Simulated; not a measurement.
# Cu_Ga (0) in a 54-atom cell of GaN (F-43m), part 2 of 2

Wanted: the geometry of Cu_Ga at charge 0 in GaN (F-43m), and the states that it brings. We take a cell of 54 host atoms with 1 Ga taken out and 1 Cu put in.

Plane-wave PAW DFT, r2SCAN; relaxation and single points of a defect supercell.

So far: Starting point; Geometry, r2SCAN.

## (3) Levels and charges at this geometry

Level of this step: plane-wave PAW DFT, r2SCAN; single point of a neutral defect supercell on the structure relaxed with r2SCAN; PAW set soft_1.

This run also reports how far each state near the gap is spread, and the spin density at the nuclei.

q0_M2.point/input.yaml reads:

```yaml
crystal:
  checkpoint: "../q0_M2.relax.run"
  host: checkpoint
basis:
  ecutwfc: 500
  xc_grid: 2
hamiltonian:
  xc: r2scan
  pseudopotentials: { kind: paw, paw: { folder: soft_1 } }
kpoints:
  mp_grid: { grid: [2, 2, 2], shift: [0.5, 0.5, 0.5] }
magnetization:
  spin_polarized: true
  initial_magnetization: 2
  spin_locking: { lock_magnetization: hard }
scf:
  occupations: { method: fermi_dirac, width: 0.01 }
  max_iter: 60
output:
  forces: true
  eigenvalues: true
  charged_corrections:
    epsilon: 6.0
    static_epsilon: 10.56
    defect_position: [0.333333, 0.666667, 0.666667]
  eigenstates: { localisation: true }
  populations: true
  efg: {}
  band_densities: [{ bands: [v1, v1] }, { bands: [c1, c1] }]
  write_density: true
  write_potential: true
  volumetric_format: npy
  elf: true
checkpoint:
  read: "../q0_M2.relax.run"
  write: "../q0_M2.point.run"
  compress: false
  write_wavefunctions: false
  write_every: 100000
```

Launch:

```bash
$ dft run input.yaml --threads 4 --pin off --max-ram 15073MiB --backend cpu --events-out ev --progress --plain --runs-dir out
```

Numbers of over 12 decimals in the logs are rounded to 6 here.

The program printed:

```text
[...]
crystal.checkpoint: the structure is that of <dir>, a `relax` run, at its step 5: its result, under r2scan at a charge of 0 e; 54 atoms read, 1 with a starting moment; crystal.structure_sha256 for this input is
[...]
Crystal: 54 atoms, lattice volume = 614.353 Å³
Basis set: ecut = 500 eV, 15593 PW (Γ), exchange–correlation on 144×144×144 points (8 copies of the dense FFT grid, shifted against one another)
Bands: 301, of which v1, the nominal top of the filled ones, is band 246 counted from 1 (245 counted from 0)
Symmetry: 1 space group operations
[...]
k-points: 4 of 8 (time reversal used)
[...]
Stability of the state it starts from, as read at its close in the collinear treatment: not read, because the mixer in use, unlike msr1, does not test its closes by its own steps (another_mixer); its run was given moments
Starting moments: Σ|m| = 2 μB on 1 of 54 sites; this step starts from the density that it was given
[...]
SCF iter   2: F=-115598.954969 eV  HF=-115598.954969 eV  |F-HF|=2.14e-8  |Δ(HF+E_count)|=   9.24e-9  Δρ=2.11e-6 (↑1.43e-6 ↓2.11e-6)  dr2=2.92e-8  dr2_τ=1.48e-10  dr2_m=4.57e-9  M=2.000 μB ∫|m|=2.197 μB  ethr=1.27e-11  ⟨swp⟩=4.5  Hψ=12727  notcnv=0
SCF 1 converged in 2 iterations: F = -115598.954969 eV  dr2 = 2.92e-8
[...]
this state was not tested for a lower state beside it, because the mixer in use, unlike msr1, does not test its closes by its own steps (another_mixer; see scf.mixing.algorithm and scf.lower_state_search)
SCF converged after 2 iterations
Magnetization: 2.0000 μB (247.0000 up, 245.0000 down)
Absolute magnetization: 2.2002 μB (∫|ρ↑−ρ↓|, with the PAW one-centre terms)
[...]
Per-site moments (μB) at R_I (Å): [(4.8811777372468505e-5, 0.803417), (0.000156338, 0.803408), (3.389758760277219e-5, 0.803402), [... 51 left out ...]
Free energy (F): -115598.954969 eV
[...]
Internal energy: -115598.954832 eV  (E = F + TS)
E sigma→0 (E₀):  -115598.954900 eV
Entropy (-TS):   -0.000137 eV (-0.003 meV/atom)
Fermi energy:    10.061821 (↑ 10.933056, ↓ 10.061821) eV
[...]
--- Forces (eV/Å), atoms counted from 1 ---
  atom   1  Ga     0.00082216     0.00116018    -0.00019418
  atom   2  N     -0.00075827     0.00005663    -0.00072002
  [... 15 atoms left out ...]
  atom  18  N      0.00841012    -0.00332309     0.00587177
  [... 6 atoms left out ...]
  atom  25  Ga     0.00155677     0.00369004    -0.00117024
  [... 3 atoms left out ...]
  atom  29  Ga    -0.00444540    -0.00352127    -0.00222100
  atom  30  N     -0.00341691     0.01494301     0.00964897
  [... 3 atoms left out ...]
  atom  34  N      0.00221306     0.00447680     0.01024883
  atom  35  Cu    -0.00070435    -0.00646611    -0.01427773
  atom  36  N     -0.01128432     0.00012609     0.00011481
  [... 10 atoms left out ...]
  atom  47  Ga     0.00447895    -0.00383500     0.00149835
  [... 3 atoms left out ...]
  atom  51  Ga     0.00254621    -0.00145926    -0.00318303
  [... 1 atom left out ...]
  atom  53  Ga     0.00204853    -0.00054517    -0.00152711
  [... 1 atom left out ...]
  max |Σ_I F_I| component: 8.29e-3 eV/Å
--- PAW observables at the nuclei: V_zz in 10²¹ V/m², potentials from the cell's mean, atoms counted from 1 ---
  [... 34 lines on atoms farther from the defect left out ...]
  atom  18  N  V_zz =    +0.852065   η = 0.0129   by run symmetry: allowed
            electrostatic potential = -517.680340 V   contact ρ = 1413.108534 e/Å³   contact ρ_s (e/Å³): all electrons +0.420337, valence +0.716404
  [... 12 lines on atoms farther from the defect left out ...]
  atom  25  Ga V_zz =    +0.988077   η = 0.7400   by run symmetry: allowed
[...]
atom  29  Ga V_zz =    +0.842343   η = 0.6415   by run symmetry: allowed
[...]
atom  30  N  V_zz =    +0.820744   η = 0.0151   by run symmetry: allowed
[...]
atom  34  N  V_zz =    +0.822575   η = 0.0143   by run symmetry: allowed
[...]
atom  35  Cu V_zz =    +1.354876   η = 0.1647   by run symmetry: allowed
[...]
atom  36  N  V_zz =    +1.082579   η = 0.0032   by run symmetry: allowed
[...]
atom  47  Ga V_zz =    +0.969271   η = 0.7293   by run symmetry: allowed
[...]
atom  51  Ga V_zz =    +0.977988   η = 0.7170   by run symmetry: allowed
[...]
atom  53  Ga V_zz =    +0.846228   η = 0.6689   by run symmetry: allowed
[...]
--- Band table (eV; the first three rows and the last of 8) ---
[...]
[... further k-points left out ...]
--- Löwdin populations: 54 sites ---
  site symbol       q [e]    m [muB]
     0     Ga     12.1633    -0.0001
     1      N      5.8058     0.0003
  [... 15 atoms left out ...]
    17      N      5.8383     0.2986
  [... 6 atoms left out ...]
    24     Ga     12.1818    -0.0120
  [... 3 atoms left out ...]
    28     Ga     12.1813    -0.0091
    29      N      5.8392     0.2966
  [... 3 atoms left out ...]
    33      N      5.8391     0.2972
    34     Cu     17.7686     0.5921
    35      N      5.8349     0.3002
  [... 10 atoms left out ...]
    46     Ga     12.1819    -0.0119
  [... 3 atoms left out ...]
    50     Ga     12.1819    -0.0120
  [... 1 atom left out ...]
    52     Ga     12.1808    -0.0092
  [... 1 atom left out ...]
  spilling = 0.001853 (of n_electrons = 492.000000)
--- Band densities, each state counted as filled ---
  window                                       electrons  max residual (eV)  cut levels
  bands: [v1, v1]                    1.000000 + 1.000000             8.3e-6           0
  bands: [c1, c1]                    1.000000 + 1.000000             9.1e-6           0
```

It took 2.3 min on 4 threads of Arm Neoverse V2, shared host; peak memory 5 GiB.

From eigenstates.tsv, first k-point; energies on the run's zero. The participation number counts the atoms that a state is spread over, of 54; bands count from 0.

```
spin  band  energy (eV)  occupation  participation  largest share on  share
down   239        8.681        1.00           29.2              Cu35   0.08
down   240        8.900        1.00           27.1               N36   0.08
down   241        8.900        1.00           27.1               N36   0.08
down   242        9.219        1.00           29.6               N38   0.05
down   243        9.220        1.00           29.6               N38   0.05
down   244       10.006        1.00            4.2              Cu35   0.42
down   245       10.274        0.00            5.4              Cu35   0.34
down   246       10.276        0.00            5.3              Cu35   0.34
down   247       12.340        0.00           53.1               N10   0.02
down   248       14.095        0.00           52.9              Ga37   0.02
down   249       14.161        0.00           50.0              Ga15   0.03
  up   241        8.801        1.00           30.2               N36   0.07
  up   242        9.089        1.00           26.1              Cu35   0.08
  up   243        9.089        1.00           26.1              Cu35   0.08
  up   244        9.122        1.00            6.8              Cu35   0.26
  up   245        9.567        1.00           13.9              Cu35   0.16
  up   246        9.568        1.00           13.8              Cu35   0.16
  up   247       12.292        0.00           53.2                N2   0.02
  up   248       14.060        0.00           53.1              Ga37   0.02
  up   249       14.136        0.00           50.0               Ga9   0.03
  up   250       14.150        0.00           50.2              Ga15   0.03
  up   251       14.150        0.00           50.2              Ga11   0.03
```

Under r2SCAN at the first k-point of a 2×2×2 shifted mesh, the highest filled state is spin down, spread over 4 of 54 atoms, and the lowest empty one, 0.27 eV above it, is spin down, spread over 5 of 54 atoms.

Valence electrons by atom (Löwdin), nearest atoms first, with the excess over far atoms of the same element, which can also hold differences between inequivalent host sites (the log counts sites from 0):

| atom | distance from the centre (Å) | electrons | excess |
| --- | --- | --- | --- |
| Cu35 | 0.01 | 17.769 | - |
| N30 | 1.98 | 5.839 | 0.037 |
| N36 | 1.98 | 5.835 | 0.033 |
| N34 | 1.98 | 5.839 | 0.037 |
| N18 | 1.99 | 5.838 | 0.036 |
| Ga47 | 3.17 | 12.182 | 0.018 |
| Ga29 | 3.17 | 12.181 | 0.018 |
| Ga25 | 3.17 | 12.182 | 0.018 |

The largest moments in the atoms' spheres: Cu35 0.69, N18 0.21, N34 0.21, N30 0.21, N36 0.20, N20 0.04 μB.

Isotropic hyperfine couplings from the contact spin densities (Fermi contact term with core polarisation, no dipolar part), the largest:

```csv
atom,isotope,distance from the centre (Å),contact spin density (e/Å³),A (MHz)
Cu35,63Cu,0.01,-1.86,-163.2
Ga13,69Ga,3.18,-0.401,-32.0
Ga5,69Ga,3.18,-0.401,-32.0
Ga21,69Ga,3.18,-0.400,-31.9
Ga25,69Ga,3.17,-0.400,-31.9
Ga51,69Ga,3.17,-0.399,-31.8
Ga47,69Ga,3.17,-0.398,-31.8
Ga23,69Ga,3.18,-0.305,-24.3
Ga31,69Ga,3.18,-0.304,-24.2
Ga53,69Ga,3.17,-0.303,-24.2
```

Spin density in the ac plane at fractional y = 0.667, through the centre, with atoms of Ga and Cu within 0.45 Å of it.

Ten even steps from '0' (0.0 e/Å³) to '9' (2.3 e/Å³), each cell a mean:
```
000000000000000000000000000
000000000000000000000000000
000000000000000000000000000
000000000000000000000000000
000000000000000000000000000
000000000000000000000000000
000000002100000000000000000
000000017920000000000000000
000000002630000000000000000
000000000000000000000000000
000000000000000000000000000
000000000000000000000000000
000000000000000000000000000
000000000000000000000000000
000000000000000000000000000
000000000000000000000000000
000000000000000000000000000
000000000000000000000000000
000000000000000000000000000
000000000000000000000000000
000000000000000000000000000
000000000000000000000000000
000000000000000000000000000
000000000000000000000000000
```
Columns run along a (9.5 Å), rows up along c (9.5 Å). Atoms in or near the plane, at fractional coordinates: Ga at (0.00, 0.00), Ga at (0.00, 0.33), Ga at (0.00, 0.67), Ga at (0.33, 0.00), Ga at (0.33, 0.33), Cu at (0.33, 0.67), Ga at (0.67, 0.00), Ga at (0.67, 0.33), Ga at (0.67, 0.67).

Valence density in the ac plane at fractional y = 0.667, through the centre, with atoms of Ga and Cu within 0.45 Å of it. It is the smooth field of the valence electrons, not physical close to the nuclei.

Ten steps, logarithmic in the rise over the least value, from '_' (0 e/Å³) to '@' (53 e/Å³), each cell a mean:
```
%%**::________..++%%**::________..++%%**::________..++
----::__________..----::__________..----::__________..
......____________......____________......____________
__......____________......____________......__________
__..::::..__________..::::..__________..::::..________
....::::......::::......::::............::::::........
==::........::++##++::..........--**==::..........--**
@@++..______..++@@@@**::______..==%%@@++..______..==%%
%%**::________::**@@##--________..++%%**::________..++
----::__________..====::__________..----::__________..
......____________......____________......____________
__......____________......____________......__________
__..::::..__________..::::..__________..::::..________
....::::::............::::::............::::::........
==::..........==**==::..........--**==::..........--**
@@++..______..==%%@@++....____..==%%@@++..______..==%%
%%**::________..++%%**::________..++%%**::________..++
----::__________..----..__________..::--..__________..
......____________......____________......____________
__......____________......____________......__________
__..::::..__________..::::..__________..::::..________
....::::::............::::::............::::::........
==::..........--**==::..........--**==::..........--**
@@++..______..==%%@@++..______..==%%@@++..______..==%%
```
Columns run along a (9.5 Å), rows up along c (9.5 Å). Atoms in or near the plane, at fractional coordinates: Ga at (0.00, 0.00), Ga at (0.00, 0.33), Ga at (0.00, 0.67), Ga at (0.33, 0.00), Ga at (0.33, 0.33), Cu at (0.33, 0.67), Ga at (0.67, 0.00), Ga at (0.67, 0.33), Ga at (0.67, 0.67).

Electrostatic potential energy in the ac plane at fractional y = 0.667, through the centre, with atoms of Ga and Cu within 0.45 Å of it. With pseudopotentials it is smooth inside the atoms' cores, unlike the true potential.

Ten even steps from '0' (-4 eV) to '9' (50 eV), each cell a mean:
```
982122216982122216982122215
331123221331123221331123221
111223322111223322111223322
222233333222222222222222222
221122222221122212221122212
121022100121012111121012111
511222000002222147511222147
961232100000232149961222149
982123200000133216982122216
331123320000123221331123221
111223332211233322111223322
222222223322233222222222222
221122212221122212221122212
121012111121012111121012111
511222147511222147511222147
961222149961222149961222149
982122216982122215982122216
231122221231123221231122221
111223322111223322111223322
222222222222222222222222222
221122212221122212221122212
121012111121012111121012111
511222147511222147511222147
961222149961222149961222149
```
Columns run along a (9.5 Å; values clipped at the 3rd and 97th percentile), rows up along c (9.5 Å). Atoms in or near the plane, at fractional coordinates: Ga at (0.00, 0.00), Ga at (0.00, 0.33), Ga at (0.00, 0.67), Ga at (0.33, 0.00), Ga at (0.33, 0.33), Cu at (0.33, 0.67), Ga at (0.67, 0.00), Ga at (0.67, 0.33), Ga at (0.67, 0.67).

From the caveats of place-levels on the r2SCAN run of this state at a 2×2×2 shifted mesh, each cut to its opening words:

- charge 0 (2 μB): flagged: stability check not made

## (4) Summary of results

| Property | Result |
| --- | --- |
| charge | 0 |
| total moment | 2.00 μB, locked in the input |
| energy gained in the first finished relaxation of this state as set up | 1.22 eV, from the randomly displaced start |
| largest displacement from the ideal sites | 0.04 Å |
| neighbours of Cu35 | N 1.98, N 1.98, N 1.98, N 1.98, Ga 3.17, Ga 3.17, Ga 3.17, Ga 3.17, Ga 3.17, Ga 3.18, Ga 3.18, Ga 3.18, Ga 3.18, Ga 3.18 Å |
| move of Cu35 off its site | 0.01 Å |
| highest filled state at the first k-point | spin down, spread over 4 of 54 atoms |
| lowest empty state at the first k-point | 0.27 eV above it, spin down, spread over 5 of 54 atoms |
| largest moment in an atom's sphere | 0.69 μB on Cu35 |
| largest contact hyperfine coupling | -163 MHz (63Cu, Cu35) |

In words: At charge 0 the cell relaxes by 1.22 eV from its start (a figure that depends in part on that start) in its first finished relaxation; after the last one (r2SCAN) atoms stand up to 0.04 Å from the ideal sites; at the first k-point the highest filled state is spread over 4 of 54 atoms and the lowest empty one lies 0.27 eV above it. place-levels (r2SCAN) holds charge 0 at 2 μB (lowest) and 0 μB (0.33 eV over the lowest), and puts (+1/0) at 0.05 eV and (0/−1) at 1.04 eV above the valence top, with a gap of 2.17 eV. The energy fell by 1.219 eV from the randomly displaced start; against the sites as typed, N34 ends farthest off, by 0.04 Å, once the mean shift is taken out. What this leaves open: r2SCAN makes the gap too small and tends to spread out bound carriers.

[Logs are printed without paths, hosts, clocks, repeated set-up lines and the standing remarks that a program may print on its own settings, such as how far it seeks lower states.]

[Hosts, paths, dates, database ids (printed as entryN), source tags and the programs' standing remarks are cut or masked in the printed files.]

[A defect's name tells the site on which it was built; relaxed atoms can leave that site.]

[For some hosts the program warned that the k-mesh of the response run may be too coarse for force constants and the static dielectric constant; such warnings are not shown here.]
